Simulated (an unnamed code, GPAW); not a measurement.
# YF (model structure) sheet: optical absorption, part 2 of 2

Wanted: the polarisability per area and the absorbance of a YF (model structure) sheet. The cell was made here by substitution or stacking, whether or not such a phase is known. The cell is first relaxed with the unnamed code.

GPAW 26.7.0; DFT, RPBE, plane-wave PAW (GPAW data sets), scalar-relativistic, RPA, optical limit.

So far: Starting point; Relaxation.

## Step 3: Ground state

First the ground state: is it a metal or has it a gap?

This step: DFT, RPBE, plane-wave PAW (GPAW data sets), scalar-relativistic, ground state (GPAW 26.7.0).

The cell differs from the one that the last finished run ended in (c 34.392 → 22.149 Å).

gs.py reads:

```python
from ase import Atoms
from ase.dft.bandgap import bandgap
from gpaw import GPAW, PW, FermiDirac

atoms = Atoms(['Y', 'Y', 'F', 'F'],
              cell=[[3.662243048559, -0.000000003267, 0.000000000000],
                    [1.831121527109, 3.171595513252, 0.000000000000],
                    [0.000000000000, 0.000000000000, 22.149085000000]],
              scaled_positions=[[0.666666666667, 0.666666666667, 0.435323503500],
                                [0.333333333333, 0.333333333333, 0.564676496500],
                                [1.000000000000, 0.000000000000, 0.383116104700],
                                [0.000000000000, 1.000000000000, 0.616883895300]],
              pbc=[True, True, False])
atoms.calc = GPAW(mode=PW(450), xc='RPBE', kpts={'size': (7, 7, 1), 'gamma': True},
                  occupations=FermiDirac(0.05), maxiter=150, txt='gs.txt')
print('energy (eV)', atoms.get_potential_energy())
print('Fermi level (eV)', atoms.calc.get_fermi_level())
print('valence electrons', atoms.calc.get_number_of_electrons())
print('gap (eV)', bandgap(atoms.calc, output=None)[0])
print('direct gap (eV)', bandgap(atoms.calc, direct=True, output=None)[0])
atoms.calc.write('gs.gpw')
```

Launch:

```console
OMP_NUM_THREADS=1 python gs.py
```

Numbers of over 12 decimals in the logs are rounded to 6 here.

The program printed:

```text
__  _  _
 | _ |_)|_||  |
 |__||  | ||/\| - 26.7.0

Versions:
  Python: 3.12.14
  ASE:    3.29.0
  Numpy:  2.5.5
  Scipy:  1.18.1
  Libxc:  7.0.0

Input parameters:
  mode=PW(ecut=450.000000),
  kpts=MonkhorstPack(size=(7, 7, 1), gamma=True),
  maxiter=150,
  occupations=Occupations(name='fermi-dirac', width=0.05, fixmagmom=False),
  xc=XC(name='RPBE')

Diagonalizing LCAO Hamiltonian
Converting LCAO to pw mode

         F

        Y

            Y

           F

Atoms  # Å, Bohr magnetons
|   | symbol |        x |         y |         z |    initial magnetic moments |
| 0 |      Y | 3.662243 |  2.114397 |  9.642017 | ( 0.0000,  0.0000,  0.0000) |
| 1 |      Y | 1.831122 |  1.057199 | 12.507068 | ( 0.0000,  0.0000,  0.0000) |
| 2 |      F | 3.662243 | -0.000000 |  8.485671 | ( 0.0000,  0.0000,  0.0000) |
| 3 |      F | 1.831122 |  3.171596 | 13.663414 | ( 0.0000,  0.0000,  0.0000) |

Unit cell  # Å
| periodic |        x |         y |         z |   lengths |    angles |
|      yes | 3.662243 | -0.000000 |  0.000000 |  3.662243 | 90.000000 |
|      yes | 1.831122 |  3.171596 |  0.000000 |  3.662243 | 90.000000 |
|       no | 0.000000 |  0.000000 | 22.149085 | 22.149085 | 60.000000 |

Number of symmetries: 12
Symmetry operations  # r_c * U_cc + t_c -> r_c
|    | kind |            matrix            |
|  0 |  C2  |  1, 0, 0,  1,-1, 0,  0, 0,-1 |
|  1 |  E   |  1, 0, 0,  0, 1, 0,  0, 0, 1 |
|  2 |  S6  |  1,-1, 0,  1, 0, 0,  0, 0,-1 |
|  3 |  σ   |  1,-1, 0,  0,-1, 0,  0, 0, 1 |
|  4 |  σ   |  0, 1, 0,  1, 0, 0,  0, 0, 1 |
|  5 |  S6  |  0, 1, 0, -1, 1, 0,  0, 0,-1 |
|  6 |  C3  |  0,-1, 0,  1,-1, 0,  0, 0, 1 |
|  7 |  C2  |  0,-1, 0, -1, 0, 0,  0, 0,-1 |
|  8 |  C2  | -1, 1, 0,  0, 1, 0,  0, 0,-1 |
|  9 |  C3  | -1, 1, 0, -1, 0, 0,  0, 0, 1 |
| 10 |  i   | -1, 0, 0,  0,-1, 0,  0, 0,-1 |
| 11 |  σ   | -1, 0, 0, -1, 1, 0,  0, 0, 1 |

BZ-sampling:
  Number of BZ points: 49
  Number of IBZ points: 8

  Monkhorst-Pack size: [7, 7, 1]
  Monkhorst-Pack shift: [0, 0, 0]

K-points  # in reciprocal-cell coordinates
|   |                                coordinates |     weight |
| 0 | (  0.00000000,   0.00000000,   0.00000000) | 0.02040816 |
| 1 | (  0.14285714,   0.14285714,   0.00000000) | 0.12244898 |
| 2 | (  0.28571429,   0.14285714,   0.00000000) | 0.12244898 |
| 3 | (  0.28571429,   0.28571429,   0.00000000) | 0.12244898 |
| 4 | (  0.42857143,  -0.28571429,   0.00000000) | 0.12244898 |
| 5 | (  0.42857143,  -0.14285714,   0.00000000) | 0.12244898 |
| 6 | (  0.42857143,   0.28571429,   0.00000000) | 0.24489796 |
| 7 | (  0.42857143,   0.42857143,   0.00000000) | 0.12244898 |

Plane wave coefficients: 5609
Cutoff: 450.000000 eV

Spin-components: 1 (collinear spins)
Bands:           26
Projectors:      22
Spin-degeneracy: 2
Datatype:        complex128

Parallelization:
  kpt:    1
  domain: 1
  band:   1

Density:
  Valence electrons: 36.0
  Components: 1
  Grid points: [ 18  18 112]
  Charge: 0.0  # |e|

Potential:
  Grid points: [ 18  18 112]

species:
  Y:
    name:    Yttrium
    id:
    Z:       39.0
    valence: 11
    core:    28
    charge:  0.0  # [|e|]
    compensation charges:
      type: gauss
      rc: 0.40  # [Å]
      lmax: 2
    cutoffs:
      filter: 2.39  # [Å]
      core: 1.70  # [Å]
    projectors
    | kind |    occ | energy [eV] | rcut [Å] |
    |   4s |  2.000 |     -47.999 |    1.328 |
    |   5s |  2.000 |      -4.056 |    1.328 |
    |   4p |  6.000 |     -27.950 |    1.318 |
    |   5p |  0.000 |      -1.450 |    1.318 |
    |   4d |  1.000 |      -2.487 |    1.286 |
    |    d |        |      24.724 |    1.286 |

    Using partial waves for Y as LCAO basis

  F:
    name:    Fluorine
    id:
    Z:       9.0
    valence: 7
    core:    2
    charge:  0.0  # [|e|]
    compensation charges:
      type: gauss
      rc: 0.20  # [Å]
      lmax: 2
    cutoffs:
      filter: 1.14  # [Å]
      core: 0.74  # [Å]
    projectors
    | kind |    occ | energy [eV] | rcut [Å] |
    |   2s |  2.000 |     -29.979 |    0.635 |
    |   2p |  5.000 |     -11.057 |    0.635 |
    |    s |        |      -2.768 |    0.635 |
    |    p |        |      16.154 |    0.635 |
    |    d |        |       0.000 |    0.635 |

    Using partial waves for F as LCAO basis

Reference energy: -189629.756269  # eV

eigensolver:
  PPCG
  Converge bands: occupied
  niter=2

density mixing:
  MSR1-Mixer
  Pratt-step length: 0.05
  Maximum mixing coefficient: 0.75
  Old densities: 10
  SVD Regularization: 0.005
  Good broyden scale: 1.0
  Trust region scale: 1.0
  Backstep threshold: 4.0
  History deletion threshold: 6.0
  Fourier metric: weight=20.0, sigma=0.015

occupation numbers:
  Fermi-Dirac:
    width: 0.0500  # eV

poisson solver:
  ecut: 3600.000000  # eV

xc functional:
  name: RPBE with 2 nearest neighbor stencil

convergence criteria:
- Maximum [total energy] change in last 3 cyles: 0.0005 eV / valence electron
- Maximum integral of absolute [dens]ity change: 0.0001 electrons / valence electron
- Maximum integral of absolute [eigenst]ate change: 4e-08 eV^2 / valence electron
maximum number of iterations: 150

SCF iterations
|iter     |      energy | eigst |  dens |
|iter:   1||  -22.155522 | -0.34 |       |
|iter:   2||  -21.862089 | -1.98 | -1.09 |
|iter:   3||  -20.936291 | -0.74 | -1.13 |
|iter:   4||  -20.962716 | -2.25 | -1.54 |
|iter:   5||  -20.979828 | -2.82 | -1.84 |
|iter:   6||  -20.979931c| -3.29 | -2.42 |
|iter:   7||  -20.980351c| -4.51 | -2.73 |
|iter:   8||  -20.980409c| -5.64 | -3.33 |
|iter:   9||  -20.980438c| -6.55 | -3.77 |
|iter:  10||  -20.980440c| -7.94c| -4.71c|

Converged in 10 steps
Energy contributions relative to reference atoms: (reference = -189629.756269)

Energy contributions:
  Kinetic:          12.794582
  Coulomb:         -13.092614
  Zero:              0.001941
  External:          0.000000
  Xc:              -20.652298
  Entropy:          -0.064102
  Spinorbit:         0.000000
  ----------------------------
  Free energy:     -21.012491
  Extrapolated:    -20.980440

dipole moment: (-32.949484, -19.023393, 0.000010)  # |e|*Ang

Fermi level: 0.083
Eigenvalues  # (at kpt = [0.000, 0.000, 0.000])
| band index |      eig [eV] | occ [0-2] |
|          0 |       -43.244 |     2.000 |
|        ... |               |           |
|         10 |        -6.910 |     2.000 |
|         11 |        -6.882 |     2.000 |
|         12 |        -6.880 |     2.000 |
|         13 |        -6.866 |     2.000 |
|         14 |        -6.864 |     2.000 |
|         15 |        -6.843 |     2.000 |
|         16 |        -2.522 |     2.000 |
|         17 |        -0.357 |     2.000 |
|         18 |         1.704 |     0.000 |
|         19 |         1.952 |     0.000 |
|         20 |         2.047 |     0.000 |
|         21 |         2.047 |     0.000 |
|         22 |         2.218 |     0.000 |
|         23 |         2.750 |     0.000 |
|         24 |         2.750 |     0.000 |
|         25 |         3.257 |     0.000 |

No gap
No difference between direct/indirect transitions
vacuum-level: 3.091  # V

--- standard output ---
energy (eV) -20.980440
Fermi level (eV) 0.082895
valence electrons 36.0
gap (eV) 0.0
direct gap (eV) 0.0
```

Numbers from this step:

- energy: -20.98 eV
- Fermi energy: 0.08289 eV
- electrons: 36

There are states at the Fermi level within the smearing, so the occupations stay smeared and the carriers get a Drude term.

## Step 4: Bands for the response

The response needs many more empty bands than the density does.

This step: DFT, RPBE, plane-wave PAW (GPAW data sets), scalar-relativistic, bands at fixed density (GPAW 26.7.0).

nscf.py reads:

```python
from ase.dft.bandgap import bandgap
from gpaw import GPAW, FermiDirac

calc = GPAW('gs.gpw').fixed_density(kpts={'size': (24, 24, 1), 'gamma': True}, nbands=69, convergence={'bands': 63},
                                    occupations=FermiDirac(0.05), txt='nscf.txt')
print('gap (eV)', bandgap(calc, output=None)[0])
print('direct gap (eV)', bandgap(calc, direct=True, output=None)[0])
print('top band over the Fermi level (eV)', min(calc.get_eigenvalues(kpt=k)[62] for k in range(len(calc.get_ibz_k_points()))) - calc.get_fermi_level())
calc.write('full.gpw', mode='all')
```

Launch:

```console
OMP_NUM_THREADS=1 python nscf.py
```

The program printed:

```text
Diagonalizing LCAO Hamiltonian
Converting LCAO to pw mode
convergence criteria:
- Maximum integral of absolute [eigenst]ate change: 4e-08 eV^2 / valence electron
maximum number of iterations: 150

SCF iterations
|iter     |      energy | eigst |  dens |
|iter:   1||             | +3.27 |       |
|iter:   2||             | +1.97 |       |
|iter:   3||             | +0.88 |       |
|iter:   4||             | -0.21 |       |
|iter:   5||             | -0.96 |       |
|iter:   6||             | -1.58 |       |
|iter:   7||             | -2.10 |       |
|iter:   8||             | -2.62 |       |
|iter:   9||             | -3.11 |       |
|iter:  10||             | -3.62 |       |
|iter:  11||             | -4.09 |       |
|iter:  12||             | -4.53 |       |
|iter:  13||             | -4.94 |       |
|iter:  14||             | -5.34 |       |
|iter:  15||             | -5.72 |       |
|iter:  16||             | -6.02 |       |
|iter:  17||             | -6.23 |       |
|iter:  18||             | -6.46 |       |
|iter:  19||             | -6.71 |       |
|iter:  20||             | -7.00 |       |
|iter:  21||             | -7.36 |       |
|iter:  22||             | -7.67c|       |
SCF steps: 22
  __  _  _
 | _ |_)|_||  |
 |__||  | ||/\| - 26.7.0

Versions:
  Python: 3.12.14
  ASE:    3.29.0
  Numpy:  2.5.5
  Scipy:  1.18.1
  Libxc:  7.0.0

Input parameters:
  mode=PW(ecut=450.000000),
  convergence={'bands': 63},
  gpts=array([ 18,  18, 112]),
  kpts=MonkhorstPack(size=(24, 24, 1), gamma=True),
  maxiter=150,
  nbands=69,
  occupations=Occupations(name='fermi-dirac', width=0.05, fixmagmom=False),
  parallel={},
  xc=XC(name='RPBE')

--- standard output ---
gap (eV) 0.0
direct gap (eV) 0.0
top band over the Fermi level (eV) 16.122138
```

## Step 5: Dielectric function, RPA

Local fields let the induced charge screen the field inside the cell, which as a rule lowers ε, most along directions where the density is uneven.

This step: DFT, RPBE, plane-wave PAW (GPAW data sets), scalar-relativistic, RPA, optical limit (GPAW 26.7.0).

df.py reads:

```python
from gpaw.response.df import DielectricFunction

df = DielectricFunction('full.gpw', frequencies={'type': 'nonlinear', 'domega0': 0.03, 'omega2': 8},
                        ecut=50,
                        eta=0.1,
                        nbands=63,
                        truncation='2D',
                        rate=0.03,
                        txt='df.txt')
for direction in ['x', 'z']:
    df.get_polarizability(xc='RPA', direction=direction, filename=f'df_{direction}.csv')
```

Launch:

```console
OMP_NUM_THREADS=1 python df.py
```

The program printed:

```text
Using integrator: PointIntegrator
NonLinearFrequencyDescriptor(from 0.000 to 61.537 eV, 491 points)
Nonperiodic BCs:  [False False  True]
Using integrator: PointIntegrator
NonLinearFrequencyDescriptor(from 0.000 to 61.537 eV, 491 points)
Nonperiodic BCs:  [False False  True]
Using integrator: PointIntegrator

Calculating chi0 body with:
    Ground state adapter containing:
    Number of spins: 1
    Number of kpoints: 576
    Number of irreducible kpoints: 61
    Number of completely occupied states: 16
    Number of partially occupied states: 19

    Linear response parametrization:
    q_c: [0.0, 0.0, 0.0]
    Number of frequency points: 491
    Planewave cutoff: 50.0
    Number of bands: 63
    Number of planewaves: 205
    Broadening (eta): 0.1

Integrating chi0 body.

Symmetries of q_c:
    Direct symmetries (Uq -> q): 12
    Indirect symmetries (TUq -> q): 0
In total 12 allowed symmetries.

61 groups of equivalent kpoints. 89.409722% reduction.

Integral kind: spectral function

Calculating chi0 optical extensions with:
    Ground state adapter containing:
    Number of spins: 1
    Number of kpoints: 576
    Number of irreducible kpoints: 61
    Number of completely occupied states: 16
    Number of partially occupied states: 19

    Linear response parametrization:
    Number of frequency points: 491
    Planewave cutoff: 50.0
    Number of bands: 63
    Number of planewaves: 205
    Broadening (eta): 0.1
Integrating chi0 head and wings.

Symmetries of q_c:
    Direct symmetries (Uq -> q): 12
    Indirect symmetries (TUq -> q): 0
In total 12 allowed symmetries.

61 groups of equivalent kpoints. 89.409722% reduction.

Integral kind: spectral function wings

Calculating drude chi0 with:
    Number of frequency points:491
    Plasma frequency decay rate: 0.03 eV

    Ground state adapter containing:
    Number of spins: 1
    Number of kpoints: 576
    Number of irreducible kpoints: 61
    Number of completely occupied states: 16
    Number of partially occupied states: 19

Symmetries of q_c:
    Direct symmetries (Uq -> q): 12
    Indirect symmetries (TUq -> q): 0
In total 12 allowed symmetries.

61 groups of equivalent kpoints. 89.409722% reduction.

Integral kind: intraband
Plasma frequency:
[[1.27+0.j 0.  -0.j 0.  +0.j]
 [0.  -0.j 1.27+0.j 0.  -0.j]
 [0.  +0.j 0.  -0.j 0.01-0.j]]
```

This step gave:

```
strongest absorbance peak : 7.623 eV
peak absorbance           : 7.790 %
```

Some rows of df_x.csv (energy; Re and Im without local fields; Re and Im with them):

```text
0.000000, 3197.883237, 0.000000, 3196.147746, 0.000000
0.460735, -14.634950, 4.571848, -14.896396, 4.620078
0.943989, -0.823806, 0.832847, -1.083750, 0.783888
1.451455, 2.770662, 1.333114, 2.410559, 1.193461
1.984998, 2.771273, 2.482860, 2.514548, 2.075011
2.546682, 0.196199, 3.139483, 0.450780, 3.167822
3.138794, 0.968339, 2.977604, 1.051172, 2.731332
3.763875, 0.037945, 2.228785, 0.149787, 2.220036
4.424758, 0.052944, 1.853122, 0.050824, 1.812461
5.124608, 0.247683, 1.340894, 0.317852, 1.246277
5.866977, 0.443933, 1.127010, 0.476854, 1.076091
6.655862, 0.244268, 1.589632, 0.308975, 1.753673
7.495775, -0.119047, 1.480806, -0.040085, 1.621177
8.391833, 0.109775, 1.176807, -0.210196, 1.178860
9.349861, -0.106159, 0.923685, -0.258312, 0.863074
10.376517, -0.400303, 1.338467, -0.382807, 1.250329
11.479449, -0.525941, 0.736892, -0.543469, 0.719970
12.667487, -0.451971, 0.290816, -0.516029, 0.309033
13.950874, -0.171663, 0.322920, -0.241114, 0.332266
15.341572, -0.171484, 0.240684, -0.259700, 0.250084
```

The absorbance of the free sheet, E ∥ x has structure finer than the step of the table below, so its rows give means over 0.5 eV, whole bins alone (the curve runs from 0.305 to 16.0 eV). Peaks (eV: height): 2.39: 5.88, 3.43: 5.51, 7.61: 7.78, 8.58: 7.19, 10.38: 7.62, 14.49: 2.95.

Table of absorbance of the free sheet, E ∥ x by photon energy; means over each step:

photon energy (eV), absorbance of the free sheet, E ∥ x (%) and a bar:
```
      1.0       0.49 
      1.5       1.44 ####
      2.0       3.12 ############
      2.5       5.02 ####################
      3.0       4.49 ##################
      3.5       5.36 #####################
      4.0       4.96 ####################
      4.5       4.80 ###################
      5.0       3.88 ###############
      5.5       4.25 #################
      6.0       4.55 ##################
      6.5       6.68 ###########################
      7.0       7.09 #############################
      7.5       7.32 ##############################
      8.0       6.29 #########################
      8.5       6.37 ##########################
      9.0       5.01 ####################
      9.5       5.07 ####################
     10.0       6.36 ##########################
     10.5       7.21 ##############################
     11.0       5.21 #####################
     11.5       4.94 ####################
     12.0       4.29 #################
     12.5       2.77 ##########
     13.0       2.14 #######
     13.5       2.19 #######
     14.0       2.76 ##########
     14.5       2.88 ##########
     15.0       2.72 ##########
     15.5       2.26 ########
```

The Im polarisability per area has structure finer than the step of the table below, so its rows give means over 0.5 eV, whole bins alone (the curve runs from 0.305 to 16.0 eV). Peaks (eV: height): E ∥ x 2.36: 4.14, 3.18: 2.77, 6.44: 1.85; E ∥ z 5.71: 0.241, 13.86: 1.34.

Im polarisability per area against photon energy; means over each step:

| photon energy (eV) | E ∥ x (Å) | E ∥ z (Å) |
| --- | --- | --- |
| 1.0 | 0.789 | 0.00330 |
| 1.5 | 1.48 | 0.00913 |
| 2.0 | 2.51 | 0.0443 |
| 2.5 | 3.36 | 0.0768 |
| 3.0 | 2.46 | 0.0457 |
| 3.5 | 2.55 | 0.0490 |
| 4.0 | 2.05 | 0.0794 |
| 4.5 | 1.76 | 0.0769 |
| 5.0 | 1.27 | 0.0844 |
| 5.5 | 1.27 | 0.172 |
| 6.0 | 1.25 | 0.143 |
| 6.5 | 1.73 | 0.152 |
| 7.0 | 1.71 | 0.171 |
| 7.5 | 1.66 | 0.0873 |
| 8.0 | 1.32 | 0.0886 |
| 8.5 | 1.26 | 0.149 |
| 9.0 | 0.922 | 0.196 |
| 9.5 | 0.883 | 0.207 |
| 10.0 | 1.07 | 0.186 |
| 10.5 | 1.17 | 0.250 |
| 11.0 | 0.788 | 0.332 |
| 11.5 | 0.710 | 0.487 |
| 12.0 | 0.589 | 0.463 |
| 12.5 | 0.359 | 0.432 |
| 13.0 | 0.265 | 0.457 |
| 13.5 | 0.261 | 0.683 |
| 14.0 | 0.318 | 1.08 |
| 14.5 | 0.321 | 0.790 |
| 15.0 | 0.293 | 0.621 |
| 15.5 | 0.235 | 0.543 |

Table of Re polarisability per area by photon energy:

| photon energy (eV) | E ∥ x (Å) | E ∥ z (Å) |
| --- | --- | --- |
| 0.5 | -12.3 | 0.432 |
| 1.0 | -0.567 | 0.439 |
| 1.5 | 2.55 | 0.454 |
| 2.0 | 2.59 | 0.489 |
| 2.5 | 0.547 | 0.399 |
| 3.0 | 1.12 | 0.427 |
| 3.5 | 0.351 | 0.451 |
| 4.0 | 0.0476 | 0.463 |
| 4.5 | 0.0382 | 0.434 |
| 5.0 | 0.191 | 0.505 |
| 5.5 | 0.185 | 0.498 |
| 6.0 | 0.685 | 0.383 |
| 6.5 | 0.413 | 0.453 |
| 7.0 | 0.0825 | 0.369 |
| 7.5 | -0.0424 | 0.398 |
| 8.0 | -0.480 | 0.470 |
| 8.5 | -0.224 | 0.514 |
| 9.0 | -0.404 | 0.511 |
| 9.5 | -0.188 | 0.469 |
| 10.0 | -0.0691 | 0.515 |
| 10.5 | -0.525 | 0.591 |
| 11.0 | -0.674 | 0.608 |
| 11.5 | -0.547 | 0.558 |
| 12.0 | -0.667 | 0.445 |
| 12.5 | -0.575 | 0.439 |
| 13.0 | -0.418 | 0.544 |
| 13.5 | -0.291 | 0.703 |
| 14.0 | -0.249 | -0.00735 |
| 14.5 | -0.250 | 0.0185 |
| 15.0 | -0.271 | -0.152 |
| 15.5 | -0.241 | -0.0423 |
| 16.0 | -0.193 | -0.264 |

## Step 6: What came out

```json
{
  "strongest absorbance peak": "7.62 eV",
  "peak absorbance": "7.79 %"
}
```

In words: At this level (RPBE, RPA) the YF sheet is metallic or nearly so and absorbs 5.0 % of green light at normal incidence. In the base run the highest peak of the absorbance, the carriers’ rise at the lowest energies apart, is 7.8 % of normally incident light, at 7.62 eV (E ∥ x, up to 16 eV). The carriers' damping of 0.03 eV is typed, not computed; it shapes the response at the lowest energies. The sum runs over mesh points, so small or evenly spaced maxima can still be ripples of the mesh. The curves end at 16 eV, about where the summed bands run out. GPAW gives the polarisability directly, with the Coulomb interaction cut off across the sheet. In this version of GPAW the matrix elements of the optical limit are incomplete, which can lower ε − 1 by up to a tenth where first-row anions or d states rule, and shift it by more in d metals. GPAW's carrier term has the form −ωp²/(ω + i·rate)², which damps like twice the rate and fails at low energy, so the curves leave the lowest energies out.

[Machine, clock and banner lines and Python warnings are left out of the logs.]

[Logs are printed without paths, hosts, clocks, repeated set-up lines and the standing remarks that a program may print on its own settings, such as how far it seeks lower states.]

[Hosts, paths, dates, database ids (printed as entryN), source tags and the programs' standing remarks are cut or masked in the printed files.]
